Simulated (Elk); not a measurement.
# GdIn: which magnetic order is lowest, part 2 of 2

Wanted: the moments of GdIn and the energy of each order that was tried.

Elk 11.2.3 (patched build); PBE with U = 6.00 eV on Gd f; all-electron APW+lo, Dirac cores, scalar-relativistic bands.

So far. Step 2 (Run 1 (ferro +)): After 26 cycles the largest moment stands at 7.24 μB.

## 3. Order 2, typed as antiferro q=(0,1/2,0) +-

Reversing part of the moments tests the sign of the couplings between them.

This order needs a doubled cell of 4 atoms. Its mesh is chosen so that both cells sample the same points.

The input, elk.in:

```
tasks
  0

xctype
  20

rgkmax
  7.0

nempty
  8

swidth
  0.001837

reducebf
  0.6

epsengy
  1e-05

maxscl
  100

lmaxi
  3

lmaxo
  10

lmaxapw
  10

spinpol
  .true.

sppath
  './'

avec
  7.23765105732 0.00000000000 0.00000000000
  0.00000000000 14.47530211463 0.00000000000
  0.00000000000 0.00000000000 6.87860309364

atoms
  2
  'Gd.in'
  2
  0.0000000000 0.0000000000 0.0000000000   0.000000 0.000000 -0.500000
  0.0000000000 0.5000000000 0.0000000000   0.000000 0.000000 0.500000
  'In.in'
  2
  0.5000000000 0.2500000000 0.5000000000   0.000000 0.000000 0.000000
  0.5000000000 0.7500000000 0.5000000000   0.000000 0.000000 0.000000

ngridk
  8 4 8

dft+u
  1 1
  1 3 0.220496 0.000000
```

On the command line:

```sh
OMP_NUM_THREADS=4 elk
```

Numbers of over 12 decimals in the logs are rounded to 6 here.

Output:

```text
Warning(init1): few empty states an atom for a second variation :    8.000000000
 they are its basis, with spin, DFT+U, afieldc (12 by default), in Hartree-Fock and RDMFT; 30 and more for pressures
Warning(gndstate): core states of species 2 leak from the muffin-tin :   0.1291003012E-03

--- INFO.OUT ---
┌─────────────────────────┐
│ Elk code version 11.2.3 │
└─────────────────────────┘

All units are atomic (Hartree, Bohr, etc.)

┌─────────────────────────────────────────────────┐
│ Ground-state run starting from atomic densities │
└─────────────────────────────────────────────────┘

Lattice vectors :
   7.237651057       0.000000000       0.000000000
   0.000000000       14.47530211       0.000000000
   0.000000000       0.000000000       6.878603094

Species : 1 (Gd)
 parameters loaded from : Gd.in
 name : gadolinium
 nuclear charge    :   -64.00000000
 electronic charge :    64.00000000
 atomic mass :    286649.2145
 muffin-tin radius :    2.800000000
 number of radial points in muffin-tin :   1393
 inner part over the whole radius :   0.9992705866E-02
 number on inner part of muffin-tin    :    998
 approximate nuclear radius :   0.9600684756E-04
 number of mesh points to nuclear radius :    511
 atomic positions (lattice), magnetic fields (Cartesian) :
  1 :   0.00000000  0.00000000  0.00000000    0.00000000  0.00000000 -0.50000000
  2 :   0.00000000  0.50000000  0.00000000    0.00000000  0.00000000  0.50000000

Species : 2 (In)
 parameters loaded from : In.in
 name : indium
 nuclear charge    :   -49.00000000
 electronic charge :    49.00000000
 atomic mass :    209300.4102
 muffin-tin radius :    2.600000000
 number of radial points in muffin-tin :   1193
 inner part over the whole radius :   0.9943151076E-02
 number on inner part of muffin-tin    :    850
 approximate nuclear radius :   0.8768807633E-04
 number of mesh points to nuclear radius :    427
 atomic positions (lattice), magnetic fields (Cartesian) :
  1 :   0.50000000  0.25000000  0.50000000    0.00000000  0.00000000  0.00000000
  2 :   0.50000000 -0.25000000  0.50000000    0.00000000  0.00000000  0.00000000

Total number of atoms per unit cell :    4
Total muffin-tin volume :    331.1489984
 ratio of muffin-tin to unit cell volume :   0.4595131217

Spin treatment :
 spin-polarised
 global magnetic field (Cartesian) :    0.000000000       0.000000000       0.000000000
 collinear magnetisation in z-direction

Number of Bravais lattice symmetries :    8
Number of crystal symmetries         :   16
Crystal has inversion symmetry
Real symmetric eigensolver will be used

k-point grid :      8     4     8
k-point offset :    0.000000000       0.000000000       0.000000000
k-point set is reduced with full crystal symmetry group
Total number of k-points :       75

Muffin-tin radius times maximum |G+k| :    7.000000000
 using average radius
Maximum |G+k| for APW functions       :    2.592592593
Maximum (1/2)|G+k|²                   :    3.360768176
Maximum |G| for potential and density :    12.00000000
Constant for pseudocharge density :    8
 order of it for each species :   15  15
 order of it for pair densities of each species (exact exchange by exxq0 0: 19) :   10   9
Radial integration step length :    1

G-vector grid sizes :     28    56    27
Number of G-vectors :    21003

Maximum angular momentum used for
 APW functions            :   10
 outer part of muffin-tin :   10
 inner part of muffin-tin :    3

Number of empty states         :     32
Total number of valence states :    140
Total number of core states    :    152

Third-order local-orbitals added for an l without core states : T
Total number of local-orbitals :    102

Exchange-correlation functional :     20     0     0
 Perdew-Burke-Ernzerhof, Phys. Rev. Lett. 77, 3865 (1996)
 gradient requirement :    1
 generalised gradient approximation (GGA)

DFT+U calculation
 fully localised limit (FLL)
 see Phys. Rev. B 52, R5467 (1995)
 species : 1 (Gd), l = 3, U =   0.22049600, J =   0.00000000

Smearing type :    3
 Fermi-Dirac
Smearing width :   0.1837000000E-02
Effective electronic temperature (K) :    580.0787206

Mixing type :    3
 Broyden mixing, J. Phys. A: Math. Gen. 17, L317 (1984)

Kohn-Sham potential initialised from atomic data

┌──────────────────────────────┐
│ Self-consistent loop started │
└──────────────────────────────┘

┌─────────────────┐
│ Loop number : 1 │
└─────────────────┘

Energies :
 Fermi                       :     0.139025
 sum of occupied eigenvalues :     -20993.998611345
 electron kinetic            :      36980.496617570
 core electron kinetic       :      36119.469887113
 Coulomb                     :     -70487.027490945
 Coulomb potential           :     -56833.848098803
 nuclear-nuclear             :     -3297.0691250101
 electron-nuclear            :     -77617.979855147
 Hartree                     :      10428.021489212
 Madelung                    :     -42070.103441544
 xc potential                :     -1139.6038396603
 xc effective B-field        :     -1.087380
 external B-field            :      0.000000
 exchange                    :     -809.52493235255
 correlation                 :     -12.611951370659
 DFT+U                       :      1.536544
 electron entropic           :    -0.55885325748169E-02
 total energy                :     -34327.136801645
 (external B-field energy excluded from total)

Density of states at Fermi energy :    458.9086968
 (states/Hartree/unit cell)

Estimated indirect band gap :   0.3305279050E-03
 from k-point 37 to k-point 53
Estimated direct band gap   :   0.1439069014E-02
 at k-point 35

Charges :
 core                        :    152.0000000
 valence                     :    74.00000000
 interstitial                :    6.687081835
 muffin-tins (core leakage)
  species : 1 (Gd)
   atom 1                    :    62.38629113     (  0.9867786972E-05)
   atom 2                    :    62.38629113     (  0.9867786972E-05)
  species : 2 (In)
   atom 1                    :    47.27016795     (  0.1352769370E-03)
   atom 2                    :    47.27016795     (  0.1352769370E-03)
 total in muffin-tins        :    219.3129182
 total calculated charge     :    225.9997120
 total charge                :    226.0000000
 error                       :   0.2880214353E-03

Moments :
 interstitial                :   0.5268123012E-17
 muffin-tins
  species : 1 (Gd)
   atom 1                    :    6.388187526
   atom 2                    :   -6.388187526
  species : 2 (In)
   atom 1                    :   0.5616390682E-24
   atom 2                    :   0.5616390682E-24
 total in muffin-tins        :   0.8881784208E-15
 total moment                :   0.8934465438E-15

[... earlier loops left out ...]

┌──────────────────┐
│ Loop number : 25 │
└──────────────────┘

Energies :
 Fermi                       :     0.259219
 sum of occupied eigenvalues :     -20979.500466446
 electron kinetic            :      36962.743448994
 core electron kinetic       :      36120.675317211
 Coulomb                     :     -70471.050788263
 Coulomb potential           :     -56869.983675380
 nuclear-nuclear             :     -3297.0691250101
 electron-nuclear            :     -77549.915333198
 Hartree                     :      10375.933669945
 Madelung                    :     -42036.058950573
 xc potential                :     -1070.8617399838
 xc effective B-field        :     -1.398500
 external B-field            :      0.000000
 exchange                    :     -808.28193929146
 correlation                 :     -12.581308621923
 DFT+U                       :      1.525729
 electron entropic           :    -0.60518489299367E-03
 total energy                :     -34327.645463368
 (external B-field energy excluded from total)

Density of states at Fermi energy :    57.23294169
 (states/Hartree/unit cell)

Estimated indirect band gap :   0.1980574718E-03
 from k-point 22 to k-point 12
Estimated direct band gap   :   0.1087767180E-01
 at k-point 43

Charges :
 core                        :    152.0000000
 valence                     :    74.00000000
 interstitial                :    7.135875503
 muffin-tins (core leakage)
  species : 1 (Gd)
   atom 1                    :    61.99631768     (  0.9560154808E-05)
   atom 2                    :    61.99631768     (  0.9560154808E-05)
  species : 2 (In)
   atom 1                    :    47.43574457     (  0.1291003012E-03)
   atom 2                    :    47.43574457     (  0.1291003012E-03)
 total in muffin-tins        :    218.8641245
 total calculated charge     :    225.9997249
 total charge                :    226.0000000
 error                       :   0.2750979123E-03

Moments :
 interstitial                :   0.2300162134E-16
 muffin-tins
  species : 1 (Gd)
   atom 1                    :    7.309204884
   atom 2                    :   -7.309204884
  species : 2 (In)
   atom 1                    :   0.4017271869E-24
   atom 2                    :   0.4017271869E-24
 total in muffin-tins        :   0.8034543738E-24
 total moment                :   0.2300162214E-16

┌──────────────────────────────┐
│ Self-consistent loop stopped │
└──────────────────────────────┘

Warning : core states of species 2 leak from the muffin-tin :   0.1291003012E-03

Wrote STATE.OUT
```

It took 38 min on 4 threads of Arm Neoverse V1, shared host; peak memory 0.92 GiB; 2.4 h of CPU time.

Spin moment in the muffin-tin sphere by atom:

```csv
atom,spin moment in the muffin-tin sphere (μB)
Gd1,7.31
Gd2,-7.31
In3,0.00
In4,0.00
```

Numbers from this step:

- density of states at the Fermi level: 2.103 states/eV/cell
- moment between the spheres: 0 μB
- magnetization: 0 μB
- final state: antiferromagnetic

It lies 40.3 meV a seeded atom under the first start, and its largest moment is 7.31 μB against 7.24 μB.

## 4. Order 3, typed as no spin polarisation

This run holds no moments, which gives a state to set the others against.

The input, elk.in:

```
tasks
  0

xctype
  20

rgkmax
  7.0

nempty
  8

swidth
  0.001837

epsengy
  1e-05

maxscl
  100

lmaxi
  3

lmaxo
  10

lmaxapw
  10

sppath
  './'

avec
  7.23765105732 0.00000000000 0.00000000000
  0.00000000000 7.23765105732 0.00000000000
  0.00000000000 0.00000000000 6.87860309364

atoms
  2
  'Gd.in'
  1
  0.0000000000 0.0000000000 0.0000000000   0.000000 0.000000 0.000000
  'In.in'
  1
  0.5000000000 0.5000000000 0.5000000000   0.000000 0.000000 0.000000

ngridk
  8 8 8

dft+u
  1 1
  1 3 0.220496 0.000000
```

On the command line:

```sh
OMP_NUM_THREADS=4 elk
```

Output:

```text
Warning(init1): few empty states an atom for a second variation :    8.000000000
 they are its basis, with spin, DFT+U, afieldc (12 by default), in Hartree-Fock and RDMFT; 30 and more for pressures
Warning(gndstate): failed to reach self-consistency after 100 loops
Warning(gndstate): core states of species 2 leak from the muffin-tin :   0.1291653309E-03

--- INFO.OUT ---
┌─────────────────────────┐
│ Elk code version 11.2.3 │
└─────────────────────────┘

All units are atomic (Hartree, Bohr, etc.)

[...]
valence                     :    37.00000000
 interstitial                :    3.994516798
 muffin-tins (core leakage)
  species : 1 (Gd)
   atom 1                    :    61.34909369     (  0.1135010717E-04)
  species : 2 (In)
   atom 1                    :    47.65638951     (  0.1291653309E-03)
 total in muffin-tins        :    109.0054832
 total calculated charge     :    112.9998627
 total charge                :    113.0000000
[...]
┌──────────────────────────────┐
│ Self-consistent loop stopped │
└──────────────────────────────┘

Warning : core states of species 2 leak from the muffin-tin :   0.1291653309E-03

Wrote STATE.OUT

[key lines of the parts left out:]
total energy                :     -17157.642899200
```

The job ended after 7.1 min (4 threads; peak memory 0.34 GiB).

No converged result was reached; the numbers in the log don't describe the system.

The energy still jumps by eV from cycle to cycle: the cycles are not settling, and other mixing or another start is needed.

After 100 loops the RMS change of the potential stands at 3e-02 Ha, and it does not fall steadily.

## 5. Energies of the orders

These are free energies at a smearing of 0.05 eV, so its entropy term is in the differences. They are divided by the number of seeded atoms, so that cells of unlike size compare. Wavevectors q in the names are fractions of the reciprocal vectors of the first run's cell.

Orders:

```csv
start,final state,typed order kept,energy over the lowest (meV a seeded atom),largest sphere moment (μB),net moment (μB a primitive cell),DOS at the Fermi level (states/eV a primitive cell),mesh matched,CPU time (s)
ferro +,ferromagnetic,yes,40.28,7.236,7.421,1.677,yes,2177
"antiferro q=(0,1/2,0) +-",antiferromagnetic,yes,0,7.309,0,1.052,yes,8484
```

## 6. Results

* lowest state found: antiferromagnetic (typed antiferro q=(0,1/2,0) +-)
* largest site moment: 7.31 μB
* next state: ferromagnetic, 40.3 meV a seeded atom higher

What this shows: The lowest state found is antiferromagnetic, reached from the start antiferro q=(0,1/2,0) +-, with moments up to 7.31 μB. The next state costs 40 meV a seeded atom. 1 start gave no converged result and is missing from the ranking; the run without spin is the one. Only 3 starts are shown; other collinear patterns, canted and longer-period orders are not. The f shell is half filled, so the spin-only picture is fair.

[Logs and program files are shortened in this print: banners, set-up blocks, solver, clock and traceback lines can be left out without a mark of their own.]

[Logs are printed without paths, hosts, clocks, repeated set-up lines and the standing remarks that a program may print on its own settings, such as how far it seeks lower states.]

[Hosts, paths, dates, database ids (printed as entryN), source tags and the programs' standing remarks are cut or masked in the printed files.]

[Where a cell is said to come from a database of computed structures, the database is the Materials Project.]
